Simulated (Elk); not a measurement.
# AlAs: convergence and level of theory in optics, part 2 of 2

How far do the settings move the optical read-outs of AlAs?

Elk 11.2.3 (patched build); DFT, PBE, all-electron APW+lo, Dirac cores, scalar-relativistic bands, independent-particle optical response without local fields.

So far. Step 10 (Scissors of 3 eV): ε∞ goes from 9.89 to 6.35 and the main peak goes from 4.23 to 7.23 eV, at about the same cost with the bands' step included (this step alone took 1.3 s, against 1.3 s).

## Step 11: RPA with local fields

Local fields let the induced charge screen the field inside the cell, which as a rule lowers ε, most along directions where the density is uneven.

This step: DFT, PBE, all-electron APW+lo, Dirac cores, scalar-relativistic bands, RPA, optical limit (Elk 11.2.3 (patched build)).

Contents of elk.in:

```
tasks
  320

fxctype
  1

gmaxrf
  2.0

optcomp
  1 1

xctype
  20

nempty
  12

lorbcnd
  .true.

rgkmax
  7.0

swidth
  0.0055124

wplot
  400 100 0
  0.0 0.51449

sppath
  './'

avec
  0.000000000000 5.348680823141 5.348680823141
  5.348680823141 0.000000000000 5.348680823141
  5.348680823141 5.348680823141 0.000000000000

atoms
  2
  'As.in'
  1
  0.750000000000 0.750000000000 0.750000000000   0.000 0.000 0.000
  'Al.in'
  1
  0.000000000000 0.000000000000 0.000000000000   0.000 0.000 0.000

ngridk
  11 11 11
```

The run is started by

```
$ OMP_NUM_THREADS=4 elk
```

Output:

```text
┌─────────────────────────────────┐
│ Elk code version 11.2.3 started │
└─────────────────────────────────┘

Info(readinput): the functional depends on the density's gradient
 muffin-tin radial points multiplied by    2.00000
 (not where nrmtscf is given)

┌────────────────────┐
│ Current task : 320 │
└────────────────────┘
Info(checkmt): changed muffin-tin radius of species 1 (As) from   2.4000 to   2.3907
Info(checkmt): changed muffin-tin radius of species 2 (Al) from   2.2000 to   2.1914

Info(findsymcrys): atomic basis shift (lattice) :
  0.2500000000      0.2500000000      0.2500000000
See GEOMETRY.OUT for new atomic positions

Info(tddftlr):
 Dielectric tensor written to EPSILON_TDDFT_ij.OUT
 Inverse written to EPSINV_TDDFT_ij.OUT
 Macroscopic part written to EPSM_TDDFT_ij.OUT
 for components
  i = 1, j = 1

 Faraday angle parameters Δδ and Δβ written to FARADAY.OUT
 MOKE Kerr angle written to KERR_TDDFT.OUT
 Magnetic linear dichroism (MLD) spectrum written to MLD.OUT

 Note that the q-vector is zero and therefore the head of the
 tensor is a 3 × 3 matrix and the wings are 3 × ngrf matrices

┌──────────────────┐
│ Elk code stopped │
└──────────────────┘
```

It took 2.2 min on 4 threads of AMD EPYC 9B45 (Zen 5), shared host; peak memory 0.13 GiB.

Read-outs, printed or worked out from the files:

- electronic dielectric constant ε∞, mean over x, y and z (by symmetry where fewer were run): 8.683
- main peak of Im epsilon, first axis: 4.27 eV

The runs together. Im ε against photon energy; read off at these points:

```csv
photon energy (eV),base run,RPA with local fields
0.00,0,-
0.50,0.0782,0.0660
1.00,0.177,0.150
1.50,0.346,0.296
2.00,1.10,0.998
2.50,1.84,1.58
3.00,8.03,6.89
3.50,12.3,9.99
4.00,21.5,16.3
4.24,28.4,22.6
4.27,28.0,22.8
4.50,19.0,17.0
5.00,16.9,14.3
5.50,13.3,12.4
6.00,6.71,5.97
6.50,5.61,5.52
7.00,5.17,4.91
7.50,3.57,3.49
8.00,2.78,3.16
8.50,2.10,2.07
9.00,2.03,2.15
9.50,1.32,1.50
10.00,1.47,1.84
10.50,0.879,1.10
11.00,0.846,1.02
11.50,0.523,0.696
12.00,0.572,0.690
12.50,0.407,0.508
13.00,0.397,0.461
13.50,0.326,0.358
```

ε∞ goes from 9.89 to 8.68 and the main peak goes from 4.23 to 4.27 eV, at 13 times the base run's time with the bands' step included (this step alone took 2.2 min, against 1.3 s).

## Step 12: RPA with local fields with scissors of 0.5 eV

The induced potential is part of this response.

elk.in: that of step 11 with these lines changed.

```diff
@@ -31,2 +31,5 @@
 
+scissor
+  0.018375
+
 sppath
```

The run is started by

```
$ OMP_NUM_THREADS=4 elk
```

Output:

```text
┌─────────────────────────────────┐
│ Elk code version 11.2.3 started │
└─────────────────────────────────┘

Info(readinput): the functional depends on the density's gradient
 muffin-tin radial points multiplied by    2.00000
 (not where nrmtscf is given)

┌────────────────────┐
│ Current task : 320 │
└────────────────────┘
Info(checkmt): changed muffin-tin radius of species 1 (As) from   2.4000 to   2.3907
Info(checkmt): changed muffin-tin radius of species 2 (Al) from   2.2000 to   2.1914

Info(findsymcrys): atomic basis shift (lattice) :
  0.2500000000      0.2500000000      0.2500000000
See GEOMETRY.OUT for new atomic positions

Info(tddftlr):
 Dielectric tensor written to EPSILON_TDDFT_ij.OUT
 Inverse written to EPSINV_TDDFT_ij.OUT
 Macroscopic part written to EPSM_TDDFT_ij.OUT
 for components
  i = 1, j = 1

 Faraday angle parameters Δδ and Δβ written to FARADAY.OUT
 MOKE Kerr angle written to KERR_TDDFT.OUT
 Magnetic linear dichroism (MLD) spectrum written to MLD.OUT

 Note that the q-vector is zero and therefore the head of the
 tensor is a 3 × 3 matrix and the wings are 3 × ngrf matrices

┌──────────────────┐
│ Elk code stopped │
└──────────────────┘
```

The job ended after 2 min (4 threads; peak memory 0.13 GiB; 7.2 min of CPU time).

Read-outs, printed or worked out from the files:

```
electronic dielectric constant ε∞, mean over x, y and z (by symmetry where fewer were run) : 7.945
main peak of Im epsilon, first axis                                                        : 4.770 eV
```

The runs together. Im ε against photon energy; read off at these points:

```csv
photon energy (eV),base run,RPA with local fields with scissors of 0.5 eV
0.00,0,-
0.50,0.0782,0.0453
1.00,0.177,0.0989
1.50,0.346,0.175
2.00,1.10,0.315
2.50,1.84,1.01
3.00,8.03,1.59
3.50,12.3,6.93
4.00,21.5,9.99
4.24,28.4,11.8
4.50,19.0,16.4
4.76,15.6,22.8
5.00,16.9,17.1
5.50,13.3,14.3
6.00,6.71,12.4
6.50,5.61,6.01
7.00,5.17,5.56
7.50,3.57,4.94
8.00,2.78,3.52
8.50,2.10,3.19
9.00,2.03,2.09
9.50,1.32,2.17
10.00,1.47,1.52
10.50,0.879,1.86
11.00,0.846,1.12
11.50,0.523,1.03
12.00,0.572,0.705
12.50,0.407,0.700
13.00,0.397,0.516
13.50,0.326,0.468
```

ε∞ goes from 9.89 to 7.95 and the main peak goes from 4.23 to 4.77 eV, at 12 times the base run's time with the bands' step included (this step alone took 2 min, against 1.3 s). Kernel and scissors change together here, so their effects are mixed.

## Step 13: RPA with local fields with scissors of 1 eV

elk.in: that of step 12 with these lines changed.

```diff
@@ -32,3 +32,3 @@
 scissor
-  0.018375
+  0.036749
```

The run is started by

```
$ OMP_NUM_THREADS=4 elk
```

Output:

```text
┌─────────────────────────────────┐
│ Elk code version 11.2.3 started │
└─────────────────────────────────┘

Info(readinput): the functional depends on the density's gradient
 muffin-tin radial points multiplied by    2.00000
 (not where nrmtscf is given)

┌────────────────────┐
│ Current task : 320 │
└────────────────────┘
Info(checkmt): changed muffin-tin radius of species 1 (As) from   2.4000 to   2.3907
Info(checkmt): changed muffin-tin radius of species 2 (Al) from   2.2000 to   2.1914

Info(findsymcrys): atomic basis shift (lattice) :
  0.2500000000      0.2500000000      0.2500000000
See GEOMETRY.OUT for new atomic positions

Info(tddftlr):
 Dielectric tensor written to EPSILON_TDDFT_ij.OUT
 Inverse written to EPSINV_TDDFT_ij.OUT
 Macroscopic part written to EPSM_TDDFT_ij.OUT
 for components
  i = 1, j = 1

 Faraday angle parameters Δδ and Δβ written to FARADAY.OUT
 MOKE Kerr angle written to KERR_TDDFT.OUT
 Magnetic linear dichroism (MLD) spectrum written to MLD.OUT

 Note that the q-vector is zero and therefore the head of the
 tensor is a 3 × 3 matrix and the wings are 3 × ngrf matrices

┌──────────────────┐
│ Elk code stopped │
└──────────────────┘
```

Run time: 2.1 min. Hardware: 4 threads; peak memory 0.13 GiB; 7.7 min of CPU time.

Read-outs, printed or worked out from the files:

```
electronic dielectric constant ε∞, mean over x, y and z (by symmetry where fewer were run) : 7.347
main peak of Im epsilon, first axis                                                        : 5.270 eV
```

The runs together. The Im ε by photon energy; read off at these points:

```csv
photon energy (eV),base run,RPA with local fields with scissors of 1 eV
0.00,0,-
0.50,0.0782,0.0329
1.00,0.177,0.0701
1.50,0.346,0.118
2.00,1.10,0.190
2.50,1.84,0.328
3.00,8.03,1.03
3.50,12.3,1.60
4.00,21.5,6.93
4.24,28.4,6.95
4.50,19.0,10.0
5.00,16.9,16.4
5.28,13.7,22.9
5.50,13.3,17.2
6.00,6.71,14.4
6.50,5.61,12.5
7.00,5.17,6.03
7.50,3.57,5.60
8.00,2.78,4.98
8.50,2.10,3.54
9.00,2.03,3.22
9.50,1.32,2.11
10.00,1.47,2.19
10.50,0.879,1.54
11.00,0.846,1.88
11.50,0.523,1.13
12.00,0.572,1.05
12.50,0.407,0.715
13.00,0.397,0.709
13.50,0.326,0.523
```

ε∞ goes from 9.89 to 7.35 and the main peak goes from 4.23 to 5.27 eV, at 12 times the base run's time with the bands' step included (this step alone took 2.1 min, against 1.3 s). Kernel and scissors change together here, so their effects are mixed.

## Step 14: The ladder

Times include the step that made the bands; memory is that of the last step alone.

Times are for 4 threads of AMD EPYC 9B45 (Zen 5), shared host. The runs compared:

```csv
no.,run,"electronic dielectric constant ε∞, mean over x, y and z (by symmetry where fewer were run)","main peak of Im epsilon, first axis (eV)",time,memory (GiB)
1,independent particles,9.893,4.229,11 s,0.04
2,scissors of 0.25 eV,9.415,4.479,11 s,0.04
3,scissors of 0.5 eV,8.989,4.729,11 s,0.04
4,scissors of 0.75 eV,8.606,4.979,11 s,0.04
5,scissors of 1 eV,8.260,5.229,11 s,0.04
6,scissors of 1.5 eV,7.659,5.730,11 s,0.04
7,scissors of 2 eV,7.153,6.229,11 s,0.04
8,scissors of 3 eV,6.348,7.229,11 s,0.04
9,RPA with local fields,8.683,4.27,2.3 min,0.13
10,RPA with local fields with scissors of 0.5 eV,7.945,4.770,2.2 min,0.13
11,RPA with local fields with scissors of 1 eV,7.347,5.270,2.3 min,0.13
```

## Step 15: Outcome

```yaml
electronic_dielectric_constant_eps_infinity_mean_over_x_y_and_z_by_symmetry_where_fewer_were_run_independent_particles: 9.89
main_peak_of_im_epsilon_first_axis: 4.23 eV
```

In words: ε∞ moves most in “scissors of 3 eV” (-36 %), “scissors of 2 eV” (-28 %) and “RPA with local fields with scissors of 1 eV” (-26 %). On the mesh the gap is 1.49 eV and the least direct gap 2.06 eV, so on this mesh the band edges lie at different points. Across the runs of step 14 the electronic dielectric constant ε∞, mean over x, y and z (by symmetry where fewer were run) runs from 6.35 (scissors of 3 eV) to 9.89 (independent particles), while the wall time spans a factor of 13. In the base spectrum excitons and phonon-assisted transitions are missing, and so are local fields; PBE gaps are as a rule too small, which pulls the onset down and ε∞ up. The sum runs over mesh points, so small or evenly spaced maxima can still be ripples of the mesh.

[Machine, clock and banner lines and Python warnings are left out of the logs.]

[Logs are printed without paths, hosts, clocks, repeated set-up lines and the standing remarks that a program may print on its own settings, such as how far it seeks lower states.]

[Hosts, paths, dates, database ids (printed as entryN), source tags and the programs' standing remarks are cut or masked in the printed files.]
